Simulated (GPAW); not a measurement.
# Li K-edge XANES of Li2O (Fm-3m), part 4 of 4

Aim: the dependence of the Li K near-edge features of Li2O (Fm-3m) on volume.

GPAW 26.7.0; X-ray absorption from dipole matrix elements to empty bands, plane-wave PAW LDA.

So far. Step 8 (Spectrum with FCH, Li atom 2): Against the first run the r.m.s. difference is 12 %. The highest intensity below 16 eV goes from 5.0 eV (3.60) to 5.2 eV (3.72). Step 10 (Spectrum with FCH, Li atom 2): The scaled spectrum changes by 11 % r.m.s. The highest intensity below 16 eV goes from 5.0 eV (3.60) to 4.8 eV (3.47).

## Step 12: Spectrum with FCH, Li atom 2

Shorter bonds are expected to push antibonding states and scattering resonances up, and longer ones down; the cell is scaled to test that.

Changed against the first core-hole run: volume scale from 1 to 1.06.

Input file xas.py:

```python
import numpy as np
from ase import Atoms
from ase.parallel import parprint, paropen
from gpaw import GPAW, PW, FermiDirac, Mixer, MixerDif, setup_paths
from gpaw.test import gen
setup_paths.insert(0, '.')
gen('Li', name='fch1s', xcname='LDA', corehole=(1, 0, 1), write_xml=True)
from gpaw.mpi import world
world.barrier()

atoms = Atoms('O6Li12',
    cell=[[-2.35020756, -2.35020756, -4.70041511],
     [-2.35020756, -2.35020756, 4.70041511],
     [-2.35020756, 4.70041511, 2.35020756]],
    scaled_positions=[[0, 0, 0],
     [0.66666667, 0, 0.33333333],
     [0.5, 0.5, 0],
     [0.33333333, 0, 0.66666667],
     [0.16666667, 0.5, 0.33333333],
     [0.83333333, 0.5, 0.66666667],
     [0.875, 0.625, 0],
     [0.54166667, 0.625, 0.33333333],
     [0.375, 0.125, 0],
     [0.20833333, 0.625, 0.66666667],
     [0.04166667, 0.125, 0.33333333],
     [0.70833333, 0.125, 0.66666667],
     [0.625, 0.875, 0],
     [0.29166667, 0.875, 0.33333333],
     [0.125, 0.375, 0],
     [0.95833333, 0.875, 0.66666667],
     [0.79166667, 0.375, 0.33333333],
     [0.45833333, 0.375, 0.66666667]],
    pbc=True)
atoms.calc = calc = GPAW(legacy_gpaw=True, mode=PW(500, force_complex_dtype=True), xc='LDA', setups={6: 'fch1s'},
    kpts={'size': (4, 3, 4), 'gamma': True}, occupations=FermiDirac(0.02),
    charge=0, mixer=Mixer(0.1, 5, 50), maxiter=150,
    convergence={'density': 0.0001, 'eigenstates': 1e-6}, txt='scf.txt')
energy = atoms.get_potential_energy() + calc.get_reference_energy()
ef = calc.get_fermi_level()
out = dict(energy=energy, fermi=ef, forces=atoms.get_forces().tolist())
parprint(f'all-electron energy {energy:.4f} eV, Fermi level {ef:.4f} eV')
ev = np.array([[calc.get_eigenvalues(k, s) for k in range(len(calc.get_ibz_k_points()))] for s in range(calc.get_number_of_spins())])
out['homo'], out['lumo'], out['counts'] = ev[ev < ef].max(), ev[ev > ef].min(), sorted(set((ev < ef).sum((0, 2)).tolist()))
out['filled'] = (ev[:, 0] < ef).sum(1).tolist()

from ase.units import Ha
from gpaw.xas import dipole_matrix_elements
nb = int(calc.get_number_of_electrons() / 2) + 96
top, nb = nb, nb + 8 + nb // 12
nscf = calc.fixed_density(kpts={'size': (5, 5, 5), 'gamma': True}, nbands=nb,
    convergence={'bands': top, 'eigenstates': 5e-3}, maxiter=60, txt='nscf.txt')
cell = atoms.cell.array
ops = [cell.T @ U.T @ np.linalg.inv(cell.T) for U in nscf.wfs.kd.symmetry.op_scc]
filled = [24]  # bands filled in the ground state, by spin
E = np.arange(-6, 34, 0.1)
fwhm = np.interp(E, [4, 25], [0.9, 3.5])
Y, X, zero, highest = 0, 0, 1e9, 1e9
for spin in range(nscf.get_number_of_spins()):
    wfs = nscf.wfs
    mine = wfs.bd.get_slice()  # this rank's bands
    A = dipole_matrix_elements(wfs.setups[6])
    eps = np.zeros((wfs.kd.nibzkpts, nb))
    d = np.zeros((3, A.shape[1], wfs.kd.nibzkpts, nb), complex)
    for kpt in wfs.kpt_u:
        if kpt.s == spin and 6 in kpt.P_ani:
            eps[kpt.k, mine] = kpt.eps_n * Ha
            d[:, :, kpt.k, mine] = (kpt.weight * wfs.nspins / 2) ** 0.5 * np.inner(A, kpt.P_ani[6])
    world.sum(eps)
    world.sum(d)
    T = np.einsum('amkn,bmkn->abkn', d, d.conj()).real
    T = sum(np.einsum('ai,ijkn,bj->abkn', R, T, R) for R in ops) / len(ops)
    empty = np.ones_like(eps, bool) & (np.arange(nb) >= filled[spin])
    zero, highest = min(zero, eps[empty].min()), min(highest, eps[:, top - 1].min())
    lines = [(eps, T, empty)] if spin == 0 else lines + [(eps, T, empty)]
for eps, T, empty in lines:
    f = np.einsum('aakn->akn', T).reshape(3, -1)
    x = eps.ravel() - zero
    w = np.interp(x, E, fwhm) / 2.35482
    g = np.exp(-0.5 * ((E[:, None] - x) / w) ** 2) / (w * (2 * np.pi) ** 0.5)
    Y = Y + (f * empty.ravel()) @ g.T
    X = X + (f * ~empty.ravel()) @ g.T
out.update(E=E.round(2).tolist(), xas=Y.tolist(), xes=X.tolist(), zero=zero, valid=highest - zero, nk=len(eps), nb=nb)
for i in range(0, len(E), 10):
    parprint(f'{E[i]:7.2f}', *(f'{v:10.3e}' for v in Y[:, i]))
import json
with paropen('out.json', 'w') as f:
    json.dump(out, f)
```

Command:

```bash
OMP_NUM_THREADS=1 mpirun -n 4 gpaw python xas.py
```

Numbers of over 12 decimals in the logs are rounded to 6 here.

What it wrote:

```text
Input parameters:
  convergence: {density: 0.0001,
                eigenstates: 1e-06}
  kpts: {gamma: True,
         size: (4, 3, 4)}
  maxiter: 150
  mixer: {backend: pulay,
          beta: 0.1,
          method: separate,
          nmaxold: 5,
          weight: 50}
  mode: {ecut: 500.0,
         force_complex_dtype: True,
         name: pw}
  occupations: {fixmagmom: False,
                name: fermi-dirac,
[...]
*p    :     0.626952
*d    :     0.000000
--------------------------------

Diagonalizing with gridspacing h=0.050

state   all-electron     PAW
-------------------------------
2s:      -0.451969    -0.451984
2p:      -0.373048    -0.373160
*d:                   -0.093511
*f:                   -0.020693
-------------------------------
all-electron energy -14601.1440 eV, Fermi level 2.2968 eV
[...]
32.00  8.606e-04  8.607e-04  8.498e-04
  33.00  8.774e-04  8.776e-04  8.550e-04
[key lines of the parts left out:]
Converged after 13 iterations.
Dipole moment: (-0.547132, -0.547131, -0.948381) |e|*Ang
Free energy:   -105.778643
Fermi level: 2.29676
```

Elapsed: 2.5 min, on 4 MPI ranks of Arm Neoverse V1, shared host; peak memory 0.53 GiB.

```
E (eV)  first run  this run
  -2.0       0.00      0.00
  -1.0       0.00      0.00
   0.0       0.23      0.22
   1.0       1.33      1.45
   2.0       1.89      1.92
   3.0       0.57      0.55
   4.0       0.90      1.44
   5.0       3.60      3.26
   6.0       1.87      1.58
   7.0       1.01      0.94
   8.0       0.51      0.46
   9.0       0.35      0.30
  10.0       0.34      0.41
  11.0       0.58      0.71
  12.0       0.82      0.87
  13.0       0.81      0.74
  14.0       0.65      0.64
  15.0       0.66      0.81
  16.0       0.90      1.04
  17.0       1.05      1.00
  18.0       0.93      0.80
  19.0       0.72      0.60
  20.0       0.54      0.44
  21.0       0.41      0.33
  22.0       0.31      0.27
  23.0       0.26      0.26
  24.0       0.25      0.26
  25.0       0.26      0.25
  26.0       0.24      0.22
  27.0       0.22      0.21
  28.0       0.20      0.22
  29.0       0.21      0.23
  30.0       0.22      0.25
```

Against the first run the r.m.s. difference is 14 %. A shift of -0.2 eV leaves 9 %. The highest intensity below 16 eV goes from 5.0 eV (3.60) to 4.8 eV (3.36).

The photon energy of the zero moves by -0.00 eV.

## Step 13: The volumes side by side

```
volume  nearest distance (Å)  shift of the zero (eV)  maximum 1 (eV above own zero)  maximum 2 (eV above own zero)  maximum 3 (eV above own zero)  maximum 4 (eV above own zero)
  0.94                 1.955                   -0.09                            1.9                            5.3                           13.1                           17.8
  0.97                 1.976                   -0.05                            1.8                            5.2                           12.7                           17.4
     1                 1.996                   +0.00                            1.7                            5.0                           12.4                           17.0
  1.03                 2.016                   +0.05                            1.7                            4.8                           12.1                           16.6
  1.06                 2.035                   -0.00                            1.7                            4.8                           12.0                           16.4
```

The curves, each shifted by its zero's change so that they share one photon-energy axis, counted from the zero at V × 1:

```
E (eV)  V × 0.94  V × 0.97  V × 1  V × 1.03  V × 1.06
  -2.0      0.00      0.00   0.00      0.00      0.00
  -1.0      0.00      0.00   0.00      0.00      0.00
   0.0      0.24      0.24   0.23      0.23      0.22
   1.0      1.19      1.26   1.33      1.39      1.45
   2.0      1.86      1.87   1.89      1.90      1.91
   3.0      0.62      0.60   0.57      0.56      0.55
   4.0      0.52      0.69   0.90      1.16      1.45
   5.0      3.59      3.66   3.60      3.44      3.25
   6.0      2.48      2.13   1.87      1.70      1.58
   7.0      1.04      1.03   1.01      0.98      0.94
   8.0      0.58      0.55   0.51      0.48      0.45
   9.0      0.42      0.39   0.35      0.32      0.30
  10.0      0.33      0.33   0.34      0.37      0.41
  11.0      0.45      0.51   0.58      0.65      0.72
  12.0      0.70      0.77   0.82      0.85      0.87
  13.0      0.83      0.83   0.81      0.77      0.74
  14.0      0.72      0.68   0.65      0.64      0.64
  15.0      0.61      0.62   0.66      0.73      0.81
  16.0      0.72      0.81   0.90      0.98      1.04
  17.0      0.97      1.03   1.05      1.04      1.00
  18.0      1.03      0.99   0.93      0.86      0.80
  19.0      0.87      0.79   0.72      0.66      0.60
  20.0      0.67      0.61   0.54      0.49      0.44
  21.0      0.51      0.46   0.41      0.37      0.33
  22.0      0.39      0.34   0.31      0.28      0.27
  23.0      0.30      0.27   0.26      0.25      0.26
  24.0      0.25      0.24   0.25      0.26      0.26
  25.0      0.24      0.25   0.26      0.25      0.25
  26.0      0.25      0.25   0.24      0.23      0.22
  27.0      0.24      0.23   0.22      0.21      0.21
  28.0      0.22      0.21   0.20      0.21      0.22
  29.0      0.20      0.20   0.21      0.22      0.23
```

## Step 14: What came out

* absorber and edge: Li K, atom 2 of the ground-state input (counted from 1)
* surroundings: 4 O at 2.00 Å (tetrahedral, site symmetry -43m)
* highest intensity below 16 eV: 5.0 eV above the zero, height 3.60
* photon energy of the zero, with the added terms: 55.2 eV (raw 58.5 eV; LDA puts this hole about 1 eV below PBE, itself good to a few eV)

From V × 0.94 to V × 1.06 the nearest distance grows by 0.080 Å and the zero moves by +0.09 eV. Above their own zero, the maxima move from 1.9 to 1.7 eV, from 5.3 to 4.8 eV, from 13.1 to 12.0 eV and from 17.8 to 16.4 eV. The one highest in energy moves most, in the direction that the rule ΔE·R² ≈ constant for scattering resonances gives. The Li K edge of atom 2, with 4 O at 2.00 Å (tetrahedral, site symmetry -43m), has its highest intensity of the first 16 eV at 5.0 eV above the zero, near 60 eV in photon energy (LDA puts this hole about 1 eV below PBE, itself good to a few eV), 3.6 times the mean level of the first 20 eV (Gaussian full width 0.9 eV up to 4 eV, rising linearly to 3.5 eV at 25 eV). The holes are only 5.6 Å apart, so the shape is probably not converged with cell size; no larger cell was run here. The mesh is coarse (0.27 Å⁻¹ between points), so small maxima may be mesh ripples. The structure is a published determination, not relaxed.

[Banner, clock and machine lines of the logs are left out without a mark of their own.]

[Logs are printed without paths, hosts, clocks, repeated set-up lines and the standing remarks that a program may print on its own settings, such as how far it seeks lower states.]

[Hosts, paths, dates, database ids (printed as entryN), source tags and the programs' standing remarks are cut or masked in the printed files.]

[Lists of maxima count a maximum above −3 eV only where it reaches 4 % of the highest in the window and stands out from its surroundings by 2 % of it (1.5 % where it reaches 55 %); shoulders and weaker maxima are passed over, and of the rest the first, up to two pre-edge ones and the few strongest are named.]
